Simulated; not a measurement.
# CaMnBi2: which magnetic order is lowest

Aim: find out whether CaMnBi2 carries moments, and which collinear order costs least.

Program: an electronic-structure code. Level of theory: PBEsol; plane-wave spin-polarised DFT, collinear, default PAW files, self-consistent single point. Results are calculated unless marked as measured.

In doubt: warnings of the run leave room for a lower electronic state (steps 2, 4, 5), so energies may not be the lowest and differences between runs may mislead.

## 1. The structure

The structure is tetragonal, space group P4/nmm (No. 129). Conventional cell: a = 4.500 Å, b = 4.500 Å, c = 11.080 Å, α = 90.00°, β = 90.00°, γ = 90.00°. Nearest to Ca lie 8 Bi at 3.35 to 3.43 Å. Nearest to Mn lie 4 Bi at 2.87 Å and 4 Mn at 3.18 Å. Nearest to Bi lie 4 Bi at 3.18 Å and 4 Ca at 3.35 Å. Nearest to Bi lie 4 Mn at 2.87 Å and 4 Ca at 3.43 Å. Farther neighbours are not listed.

## 2. Run 1 (ferro ++)

The first start has every moment pointing the same way.

Input file input.yaml:

```yaml
crystal:
  lattice:
    - [4.5, 0.0, 0.0]
    - [0.0, 4.5, 0.0]
    - [0.0, 0.0, 11.08]
  atoms:
    - { symbol: Ca, position: [0.0, 0.5, 0.724] }
    - { symbol: Ca, position: [0.5, 0.0, 0.276] }
    - { symbol: Mn, position: [0.0, 0.0, 0.0], spin: 3.5 }
    - { symbol: Mn, position: [0.5, 0.5, 0.0], spin: 3.5 }
    - { symbol: Bi, position: [0.0, 0.0, 0.5] }
    - { symbol: Bi, position: [0.5, 0.5, 0.5] }
    - { symbol: Bi, position: [0.0, 0.5, 0.1615] }
    - { symbol: Bi, position: [0.5, 0.0, 0.8385] }
magnetization:
  spin_polarized: true
kpoints:
  mp_grid: { grid: [10, 10, 4] }
hamiltonian:
  xc: pbesol
scf:
  occupations: { method: fermi_dirac, width: 0.15 }
checkpoint:
  write: ground.run
  compress: false
  write_wavefunctions: false
  write_every: 100000
```

Run with:

```sh
$ dft run input.yaml --threads 8 --pin off --max-ram 15360MiB --backend cpu --events-out ev --progress --plain --runs-dir out
```

Numbers of over 12 decimals in the logs are rounded to 6 here.

The log of the run:

```text
band count auto-derived: 73 (N_el = 110.0; filled up to band 55; 71 by the electrons, moments and atoms)
Engine: dft, aarch64-unknown-linux-gnu
Pseudopotentials: kind: paw
Pseudopotential: Ca, paw, valence charge 10, recommended cutoff 420 eV (normal), Ca.paw
Pseudopotential: Mn, paw, valence charge 15, recommended cutoff 420 eV (normal), Mn.paw
Pseudopotential: Bi, paw, valence charge 15, recommended cutoff 420 eV (normal), Bi.paw
Functional definition: PBEsol
  exchange = pbesol_x
  correlation = pbesol_c
Crystal: 8 atoms, lattice volume = 224.370 Å³
Basis set: ecut = 420 eV, 4389 PW (Γ)
Bands: 73, of which v1, the nominal top of the filled ones, is band 55 counted from 1 (54 counted from 0)
Symmetry: 16 space group operations
Space group: P4/nmm (ITA 129), of the structure as read, at distance tolerance 6.1e-5 Å
Magnetic group: BNS 129.411 (UNI 1071), of the structure as read, at distance tolerance 6.1e-5 Å
k-points: 63 of 400
Non-local potential: Ca, projectors of the file, l = 0: 3, l = 1: 2, l = 2: 2
Non-local potential: Mn, projectors of the file, l = 0: 3, l = 1: 2, l = 2: 3, l = 3: 1
Non-local potential: Bi, projectors of the file, l = 0: 2, l = 1: 2, l = 2: 2, l = 3: 2
PAW form: soft (Blöchl's): semilocal exchange-correlation on the pseudo side does not see the compensation charge
PAW frozen core: Ca, regenerated for the run's functional, and the local potential with it (the file was generated under x = pbe(κ = 0.804, μ = 0.219515), c = pbe(β = 0.066725))
PAW frozen core: Mn, regenerated for the run's functional, and the local potential with it (the file was generated under x = pbe(κ = 0.804, μ = 0.219515), c = pbe(β = 0.066725))
PAW frozen core: Bi, regenerated for the run's functional, and the local potential with it (the file was generated under x = pbe(κ = 0.804, μ = 0.219515), c = pbe(β = 0.066725))
PAW one-centre angular grid: Ca, 110 points (default); XC on 64 Gauss nodes
PAW one-centre angular grid: Mn, 590 points (default); XC on 64 Gauss nodes
PAW one-centre angular grid: Bi, 590 points (default); XC on 64 Gauss nodes
Initial density: superposition of atomic densities (chi_scale 0.1, normalization cell, long waves kept (reshape's long-wave potential 0.26 eV rms))
Starting moments: Σ|m| = 7 μB on 2 of 8 sites
Initial wavefunctions: pseudopotential atomic-orbital guess
Functional: x = pbesol(κ = 0.804, μ = 0.123457), c = pbesol(β = 0.046)
SCF iter   1: F=—  HF=-60296.593672 eV  |F-HF|=—  |Δ(HF+E_count)|=         —  Δρ=4.24e-2 (↑1.67e-2 ↓4.24e-2)  dr2=1.46e1  dr2_m=1.15e0  M=8.510 μB ∫|m|=8.839 μB  β_m=0.30  ethr=3.10e-3  ⟨swp⟩=10.8  Hψ=45416  notcnv=0
Mixer restart at iter 1: flushing history
preconditioner: auto → Kerker (q_TF=auto, 2.423 Å⁻¹)  [metal: Δε(μ)=0.006 eV  Ē_g=6.115 eV  σ=0.150 eV  W_gap=0.01  n_scr=56 (ndim 8)  ℏωp=15.3 eV  f_vac=0.000  D(μ)=4.50/eV (n_scr^D=26)]
spin=Collinear: Kerker preconditioning applied to the charge; magnetization (m = ρ↑ − ρ↓) channel mixes plain (no charge-response kernel on spin).
SCF iter   2: F=—  HF=-60295.014144 eV  |F-HF|=—  |Δ(HF+E_count)|=    1.58e0  Δρ=2.69e-2 (↑2.28e-2 ↓2.69e-2)  dr2=5.65e0  dr2_m=1.04e0  M=8.633 μB ∫|m|=8.974 μB  β_m=0.54  ethr=3.10e-3  ⟨swp⟩=3.0  Hψ=14785  notcnv=0
SCF iter   3: F=—  HF=-60294.630801 eV  |F-HF|=—  |Δ(HF+E_count)|=   3.83e-1  Δρ=5.81e-3 (↑5.81e-3 ↓3.85e-3)  dr2=7.45e-1  dr2_m=1.05e-2  M=8.345 μB ∫|m|=8.782 μB  β_m=0.52  ethr=3.10e-3  ⟨swp⟩=3.3  Hψ=14873  notcnv=0
SCF iter   4: F=—  HF=-60294.593036 eV  |F-HF|=—  |Δ(HF+E_count)|=   3.78e-2  Δρ=6.84e-3 (↑2.94e-3 ↓6.84e-3)  dr2=1.24e-1  dr2_m=3.89e-2  M=8.170 μB ∫|m|=8.653 μB  β_m=0.76  ethr=6.77e-4  ⟨swp⟩=2.4  Hψ=12120  notcnv=0
SCF iter   5: F=—  HF=-60294.643107 eV  |F-HF|=—  |Δ(HF+E_count)|=         —  Δρ=1.44e-3 (↑1.34e-3 ↓1.44e-3)  dr2=1.78e-2  dr2_m=1.45e-3  M=8.008 μB ∫|m|=8.530 μB  β_m=0.76  ethr=1.12e-4  ⟨swp⟩=2.0  Hψ=13119  notcnv=0
SCF iter   6: F=—  HF=-60294.643459 eV  |F-HF|=—  |Δ(HF+E_count)|=   3.52e-4  Δρ=6.83e-4 (↑6.83e-4 ↓6.48e-4)  dr2=4.16e-3  dr2_m=4.21e-4  M=7.994 μB ∫|m|=8.519 μB  β_m=0.88  ethr=1.62e-5  ⟨swp⟩=2.0  Hψ=11605  notcnv=0
SCF iter   7: F=—  HF=-60294.644161 eV  |F-HF|=—  |Δ(HF+E_count)|=   7.01e-4  Δρ=5.48e-4 (↑3.23e-4 ↓5.48e-4)  dr2=1.38e-3  dr2_m=3.29e-4  M=8.022 μB ∫|m|=8.541 μB  β_m=0.94  ethr=3.78e-6  ⟨swp⟩=2.0  Hψ=11178  notcnv=0
SCF iter   8: F=—  HF=-60294.644306 eV  |F-HF|=—  |Δ(HF+E_count)|=   1.45e-4  Δρ=2.86e-4 (↑1.49e-4 ↓2.86e-4)  dr2=1.01e-3  dr2_m=1.40e-5  M=8.031 μB ∫|m|=8.549 μB  β_m=0.97  ethr=1.26e-6  ⟨swp⟩=1.4  Hψ=9355  notcnv=0
SCF iter   9: F=—  HF=-60294.644274 eV  |F-HF|=—  |Δ(HF+E_count)|=   3.18e-5  Δρ=6.33e-5 (↑2.93e-5 ↓6.33e-5)  dr2=3.44e-5  dr2_m=8.69e-7  M=8.027 μB ∫|m|=8.545 μB  β_m=0.99  ethr=9.21e-7  ⟨swp⟩=1.9  Hψ=10563  notcnv=0
SCF iter  10: F=—  HF=-60294.644277 eV  |F-HF|=—  |Δ(HF+E_count)|=   3.17e-6  Δρ=2.79e-5 (↑1.83e-5 ↓2.79e-5)  dr2=8.87e-6  dr2_m=7.90e-8  M=8.027 μB ∫|m|=8.545 μB  β_m=0.99  ethr=3.12e-8  ⟨swp⟩=2.0  Hψ=10589  notcnv=0
SCF iter  11: F=—  HF=-60294.644276 eV  |F-HF|=—  |Δ(HF+E_count)|=   4.96e-7  Δρ=3.61e-6 (↑3.61e-6 ↓2.80e-6)  dr2=1.31e-7  dr2_m=9.06e-9  M=8.027 μB ∫|m|=8.545 μB  β_m=1.00  ethr=8.07e-9  ⟨swp⟩=2.0  Hψ=10467  notcnv=0
SCF iter  12: F=—  HF=-60294.644276 eV  |F-HF|=—  |Δ(HF+E_count)|=   3.78e-9  Δρ=5.54e-6 (↑1.10e-6 ↓5.54e-6)  dr2=1.88e-7  dr2_m=1.90e-8  M=8.027 μB ∫|m|=8.545 μB  β_m=1.00  ethr=1.19e-10  ⟨swp⟩=2.0  Hψ=12269  notcnv=0
SCF iter  13: F=-60294.644276 eV  HF=-60294.644276 eV  |F-HF|=1.05e-9  |Δ(HF+E_count)|=   8.27e-9  Δρ=3.83e-7 (↑3.29e-7 ↓3.83e-7)  dr2=2.31e-9  dr2_m=6.29e-11  M=8.027 μB ∫|m|=8.545 μB  ethr=9.09e-11  ⟨swp⟩=1.0  Hψ=19394  notcnv=0
SCF 1 converged in 13 iterations: F = -60294.644276 eV  dr2 = 2.31e-9
  greatest PAW one-centre occupation: 1.003 electrons in one spin orbital (limit 2), on the Mn atom at site 3 (counted from 0), in its partial waves of l = 1
WARN: an SCF from antiferromagnetic starting moments (0.00, 0.00, -3.87, 3.87, 0.00, 0.00, 0.00, 0.00 Bohr magnetons, atom by atom) was not made, by what the run has read of turns of its moments that order reads lower: the deck asks for what bars it, or types moments that do (magnetization.spin_polarized, in the input reference, names some of the keys), or the run goes by scf.lower_state_search: light, the default, which as a rule tries one only behind a close that has lost an order of both signs, or on which an open d or half-filled 4f shell of a PAW file has lost a moment that was set nearer to Hund's than to what is left; [rest of the remark cut]
SCF converged after 13 iterations
Magnetization: 8.0269 μB (59.0135 up, 50.9865 down)
Absolute magnetization: 8.5562 μB (∫|ρ↑−ρ↓|, with the PAW one-centre terms)
Spin contamination: 0.4830 ħ² per cell (⟨S²⟩ above its minimum at these occupations)
Per-site moments (μB) at R_I (Å): [(0.00292203, 1.381870), (0.00292203, 1.381870), (3.893385, 1.185859), (3.893385, 1.185859), (-0.017090, 1.312567), (-0.017090, 1.312567), (-0.049721, 1.185859), (-0.049721, 1.185859)]
Free energy (F): -60294.644276 eV
Harris-Foulkes:  -60294.644276 eV  (|F-HF|=1.05e-9)
Internal energy: -60294.220566 eV  (E = F + TS)
E sigma→0 (E₀):  -60294.432421 eV
Entropy (-TS):   -0.423710 eV (-52.964 meV/atom)
Fermi energy:    9.984230 eV
--- Per-component energies (eV) ---
  E_band       = -1269.408464
  E_kinetic    = 2370.974937
  E_local      = -13251.124087  (includes V_loc(G=0)·N_el)
  E_nonlocal   = 2875.474204
  E_hartree    = 4913.943064
  E_xc         = -1091.086582
  E_vxc        = -1198.292185  (∫ρ·V_xc dr)
  E_paw        = -46266.448220  (= ΣΔE_a)
  E_vpaw       = -1894.325807  (= ΣTr[D̂ρ^β])
  E_aug_tail   = -0.001897  (compensation charges beyond the density's cutoff)
  E_ewald      = -9846.887884
  E_core_change = 0.935898  (= ΣΔE_core)
  E_smearing   = -0.423710  (= −TS)
  E_closure    = -0.000000  (closes the sum)
  Σ components = -60294.644276   (vs F -60294.644276, Δ=0.00e0)
```

Wall time 35 s (8 threads of Arm Neoverse N1, shared host); peak memory 1.8 GiB; 4.5 min of CPU time.

Site moment by atom:

| atom | site moment (μB) |
| --- | --- |
| Ca1 | 0.00 |
| Ca2 | 0.00 |
| Mn3 | 3.89 |
| Mn4 | 3.89 |
| Bi5 | -0.02 |
| Bi6 | -0.02 |
| Bi7 | -0.05 |
| Bi8 | -0.05 |

The run ends ferromagnetic, with moments up to 3.89 μB.

## 3. Order 2, typed as antiferro +−

Opposed moments come next; the k mesh has the same density, so that energies compare.

Changes to input.yaml since step 2:

```diff
@@ -9,3 +9,3 @@
     - { symbol: Mn, position: [0.0, 0.0, 0.0], spin: 3.5 }
-    - { symbol: Mn, position: [0.5, 0.5, 0.0], spin: 3.5 }
+    - { symbol: Mn, position: [0.5, 0.5, 0.0], spin: -3.5 }
     - { symbol: Bi, position: [0.0, 0.0, 0.5] }
```

The log of the run:

```text
[...]
Crystal: 8 atoms, lattice volume = 224.370 Å³
Basis set: ecut = 420 eV, 4389 PW (Γ)
Bands: 73, of which v1, the nominal top of the filled ones, is band 55 counted from 1 (54 counted from 0)
Symmetry: 8 space group operations
[...]
k-points: 63 of 400 (time reversal used)
[...]
Starting moments: Σ|m| = 7 μB on 2 of 8 sites
Starting magnetic order: antiferromagnet; an inversion exchanges its spin sublattices: spin-degenerate at every k-point
[...]
SCF iter   1: F=—  HF=-60296.916296 eV  |F-HF|=—  |Δ(HF+E_count)|=         —  Δρ=3.01e-2 (↑3.01e-2 ↓3.01e-2)  dr2=1.36e1  dr2_m=8.34e-1  M=-0.000 μB ∫|m|=8.553 μB  β_m=0.30  ethr=3.10e-3  ⟨swp⟩=10.9  Hψ=46150  notcnv=0
[...]
SCF iter  14: F=-60295.046658 eV  HF=-60295.046658 eV  |F-HF|=6.08e-9  |Δ(HF+E_count)|=   3.44e-9  Δρ=6.76e-7 (↑6.32e-7 ↓6.76e-7)  dr2=7.35e-9  dr2_m=1.38e-10  M=0.000 μB ∫|m|=8.566 μB  ethr=4.46e-11  ⟨swp⟩=1.0  Hψ=19754  notcnv=0
SCF 1 converged in 14 iterations: F = -60295.046658 eV  dr2 = 7.35e-9
[...]
SCF converged after 14 iterations
Magnetization: 0.0000 μB (55.0000 up, 55.0000 down)
Absolute magnetization: 8.5720 μB (∫|ρ↑−ρ↓|, with the PAW one-centre terms)
[...]
Per-site moments (μB) at R_I (Å): [(-2.2688045706902337e-8, 1.381870), (-2.2688045835746077e-8, 1.381870), (3.914104, 1.185859), (-3.914104, 1.185859), (-0.00850831, 1.312567), (0.00850827, 1.312567), (-3.3355963810229454e-8, 1.185859), (-3.335596358029145e-8, 1.185859)]
Free energy (F): -60295.046658 eV
[...]
Internal energy: -60294.810998 eV  (E = F + TS)
E sigma→0 (E₀):  -60294.928828 eV
Entropy (-TS):   -0.235660 eV (-29.458 meV/atom)
Fermi energy:    9.981137 eV
[...]
```

Elapsed: 63 s, on 8 threads; peak memory 1.8 GiB; 8.2 min of CPU time.

Site moment by atom:

| atom | site moment (μB) |
| --- | --- |
| Ca1 | 0.00 |
| Ca2 | 0.00 |
| Mn3 | 3.91 |
| Mn4 | -3.91 |
| Bi5 | -0.01 |
| Bi6 | 0.01 |
| Bi7 | 0.00 |
| Bi8 | 0.00 |

The run ends antiferromagnetic, with moments up to 3.91 μB, 50.3 meV an atom below the first run in free energy.

## 4. Order 3, typed as antiferro q=(0,1/2,0) +−+−

Wavevectors q are in fractions of the reciprocal vectors of the first cell as typed.

This order needs a doubled cell of 16 atoms.

Input file input.yaml:

```yaml
crystal:
  lattice:
    - [4.5, 0.0, 0.0]
    - [0.0, 9.0, 0.0]
    - [0.0, 0.0, 11.08]
  atoms:
    - { symbol: Ca, position: [0.0, 0.25, 0.724] }
    - { symbol: Ca, position: [0.0, 0.75, 0.724] }
    - { symbol: Ca, position: [0.5, 0.0, 0.276] }
    - { symbol: Ca, position: [0.5, 0.5, 0.276] }
    - { symbol: Mn, position: [0.0, 0.0, 0.0], spin: 3.5 }
    - { symbol: Mn, position: [0.0, 0.5, 0.0], spin: -3.5 }
    - { symbol: Mn, position: [0.5, 0.25, 0.0], spin: 3.5 }
    - { symbol: Mn, position: [0.5, 0.75, 0.0], spin: -3.5 }
    - { symbol: Bi, position: [0.0, 0.0, 0.5] }
    - { symbol: Bi, position: [0.0, 0.5, 0.5] }
    - { symbol: Bi, position: [0.5, 0.25, 0.5] }
    - { symbol: Bi, position: [0.5, 0.75, 0.5] }
    - { symbol: Bi, position: [0.0, 0.25, 0.1615] }
    - { symbol: Bi, position: [0.0, 0.75, 0.1615] }
    - { symbol: Bi, position: [0.5, 0.0, 0.8385] }
    - { symbol: Bi, position: [0.5, 0.5, 0.8385] }
magnetization:
  spin_polarized: true
kpoints:
  mp_grid: { grid: [10, 5, 4] }
hamiltonian:
  xc: pbesol
scf:
  occupations: { method: fermi_dirac, width: 0.15 }
checkpoint:
  write: ground.run
  compress: false
  write_wavefunctions: false
  write_every: 100000
```

The log of the run:

```text
[...]
Crystal: 16 atoms, lattice volume = 448.740 Å³
Basis set: ecut = 420 eV, 8749 PW (Γ)
Bands: 144, of which v1, the nominal top of the filled ones, is band 110 counted from 1 (109 counted from 0)
Symmetry: 4 space group operations
[...]
k-points: 66 of 200
[...]
Starting moments: Σ|m| = 14 μB on 4 of 16 sites
[...]
Free energy (F): -120589.708025 eV
[...]
Internal energy: -120589.059939 eV  (E = F + TS)
E sigma→0 (E₀):  -120589.383982 eV
Entropy (-TS):   -0.648086 eV (-40.505 meV/atom)
Fermi energy:    9.973958 eV
[...]
[key lines of the parts left out:]
SCF converged after 13 iterations
Magnetization: 0.0000 μB (110.0000 up, 110.0000 down)
```

Elapsed: 2.3 min, on 8 threads; peak memory 5.9 GiB.

Site moment by atom:

| atom | site moment (μB) |
| --- | --- |
| Ca1 | -0.01 |
| Ca2 | 0.01 |
| Ca3 | -0.01 |
| Ca4 | 0.01 |
| Mn5 | 3.89 |
| Mn6 | -3.89 |
| Mn7 | 3.89 |
| Mn8 | -3.89 |
| Bi9 | 0.00 |
| Bi10 | 0.00 |
| Bi11 | 0.00 |
| Bi12 | 0.00 |
| Bi13 | -0.01 |
| Bi14 | 0.01 |
| Bi15 | -0.01 |
| Bi16 | 0.01 |

The run ends antiferromagnetic, with moments up to 3.89 μB, 26.2 meV an atom below the first run in free energy.

## 5. Run 4 (antiferro q=(1/2,1/2,0) +−+−)

The density is converged from the given moments; the state reached depends on that start.

The cell is doubled to 16 atoms to hold this order.

This run holds the same structure in another cell (a 4.500 → 9.000 Å, b 9.000 → 6.364 Å, γ 90.0 → 45.0°).

Input file input.yaml:

```yaml
crystal:
  lattice:
    - [9.0, 0.0, 0.0]
    - [4.5, 4.5, 0.0]
    - [0.0, 0.0, 11.08]
  atoms:
    - { symbol: Ca, position: [0.75, 0.5, 0.724] }
    - { symbol: Ca, position: [0.25, 0.5, 0.724] }
    - { symbol: Ca, position: [0.25, 0.0, 0.276] }
    - { symbol: Ca, position: [0.75, 0.0, 0.276] }
    - { symbol: Mn, position: [0.0, 0.0, 0.0], spin: 3.5 }
    - { symbol: Mn, position: [0.5, 0.0, 0.0], spin: -3.5 }
    - { symbol: Mn, position: [0.0, 0.5, 0.0], spin: 3.5 }
    - { symbol: Mn, position: [0.5, 0.5, 0.0], spin: -3.5 }
    - { symbol: Bi, position: [0.0, 0.0, 0.5] }
    - { symbol: Bi, position: [0.5, 0.0, 0.5] }
    - { symbol: Bi, position: [0.0, 0.5, 0.5] }
    - { symbol: Bi, position: [0.5, 0.5, 0.5] }
    - { symbol: Bi, position: [0.75, 0.5, 0.1615] }
    - { symbol: Bi, position: [0.25, 0.5, 0.1615] }
    - { symbol: Bi, position: [0.25, 0.0, 0.8385] }
    - { symbol: Bi, position: [0.75, 0.0, 0.8385] }
magnetization:
  spin_polarized: true
kpoints:
  mp_grid: { grid: [5, 10, 4] }
hamiltonian:
  xc: pbesol
scf:
  occupations: { method: fermi_dirac, width: 0.15 }
checkpoint:
  write: ground.run
  compress: false
  write_wavefunctions: false
  write_every: 100000
```

The log of the run:

```text
[...]
Crystal: 16 atoms, lattice volume = 448.740 Å³
Basis set: ecut = 420 eV, 8785 PW (Γ)
Bands: 144, of which v1, the nominal top of the filled ones, is band 110 counted from 1 (109 counted from 0)
[... 1 set-up line as in the run before ...]
[...]
k-points: 54 of 200
[...]
Starting moments: Σ|m| = 14 μB on 4 of 16 sites
[...]
Free energy (F): -120589.768435 eV
[...]
Internal energy: -120589.222421 eV  (E = F + TS)
E sigma→0 (E₀):  -120589.495428 eV
Entropy (-TS):   -0.546014 eV (-34.126 meV/atom)
Fermi energy:    9.955898 eV
[...]
[key lines of the parts left out:]
SCF converged after 13 iterations
Magnetization: 0.0000 μB (110.0000 up, 110.0000 down)
```

Wall time 2 min (8 threads); peak memory 5.5 GiB.

The run ends antiferromagnetic, with moments up to 3.90 μB, 30.0 meV an atom below the first run in free energy.

## 6. Energies of the orders

Lowest of the starts tried; no proof of the ground state. Ranking, by row:

| typed order | final state | order kept | energy over the lowest (meV an atom) | energy (meV a magnetic atom) | largest moment (μB) | net moment (μB a cell) | atoms |
| --- | --- | --- | --- | --- | --- | --- | --- |
| antiferro +- | antiferromagnetic | yes | 0 | 0 | 3.914 | 0 | 8 |
| antiferro q=(1/2,1/2,0) +-+- | antiferromagnetic | yes | 20.3 | 81.22 | 3.901 | 0 | 16 |
| antiferro q=(0,1/2,0) +-+- | antiferromagnetic | yes | 24.08 | 96.32 | 3.891 | 0 | 16 |
| ferro ++ | ferromagnetic | yes | 50.3 | 201.2 | 3.893 | 8.027 | 8 |

## 7. Check by the couplings

Couplings from a run on the lowest state (constrained moments), the nearest shells, then any above a tenth of the largest J:

| pair | distance (Å) | mean J (meV) | range within the shell (meV) |
| --- | --- | --- | --- |
| Mn–Mn | 3.18 | -29.4 | 0 |
| Mn–Mn | 4.50 | -8.31 | 0 |
| Mn–Mn | 6.36 | 1.14 | 0 |
| Mn–Mn | 7.12 | 1.27 | 0 |
| Mn–Mn | 9.00 | 0.465 | 0 |
| Mn–Mn | 9.55 | 0.0807 | 0 |
| Mn–Mn | 10.06 | 0.0844 | 0 |
| Mn–Mn | 11.08 | 0.172 | 0 |

With E = −Σ J e·e over ordered pairs, summed pair by pair out to 11.53 Å, the orders cost (meV a magnetic atom):

| typed order | self-consistent | from the couplings |
| --- | --- | --- |
| antiferro +- | 0.0 | 0.0 |
| antiferro q=(1/2,1/2,0) +-+- | 81.2 | 39.3 |
| antiferro q=(0,1/2,0) +-+- | 96.3 | 81.0 |
| ferro ++ | 201.2 | 208.9 |

## 8. Summary of results

```yaml
lowest_state_found: antiferromagnetic (typed antiferro +−)
largest_site_moment_in_that_state: 3.91 μB
net_moment_a_cell_in_that_state: 0 μB
next_state: antiferromagnetic, 81.2 meV a magnetic atom higher
```

Of the runs that finished, the antiferromagnetic state from the start «antiferro +−» lies lowest, with moments up to 3.91 μB, 81 meV a magnetic atom below the next, another antiferromagnetic state. The moments on Mn change by no more than 1 % between the orders, so they keep their size. The couplings rank the orders as the self-consistent runs do; the largest miss is 41.9 meV, on an order at 81.2 meV.

What this leaves open: Only free energies at a smearing of 0.15 eV are compared; with states at the Fermi level the differences shift at zero width. Only 4 distinct collinear end states were compared; further patterns, canted and longer-period orders are not in the ranking. The cell is a database entry; whether it is the phase that this substance takes at low temperature was not checked, so the results belong to this structure alone.

[Logs and program files are shortened in this print: banners, set-up blocks, solver, clock and traceback lines can be left out without a mark of their own.]

[Logs are printed without paths, hosts, clocks, repeated set-up lines and the standing remarks that a program may print on its own settings, such as how far it seeks lower states.]

[Hosts, paths, dates, database ids (printed as entryN), source tags and the programs' standing remarks are cut or masked in the printed files.]

[Where a cell is said to come from a database of computed structures, the database is the Materials Project.]
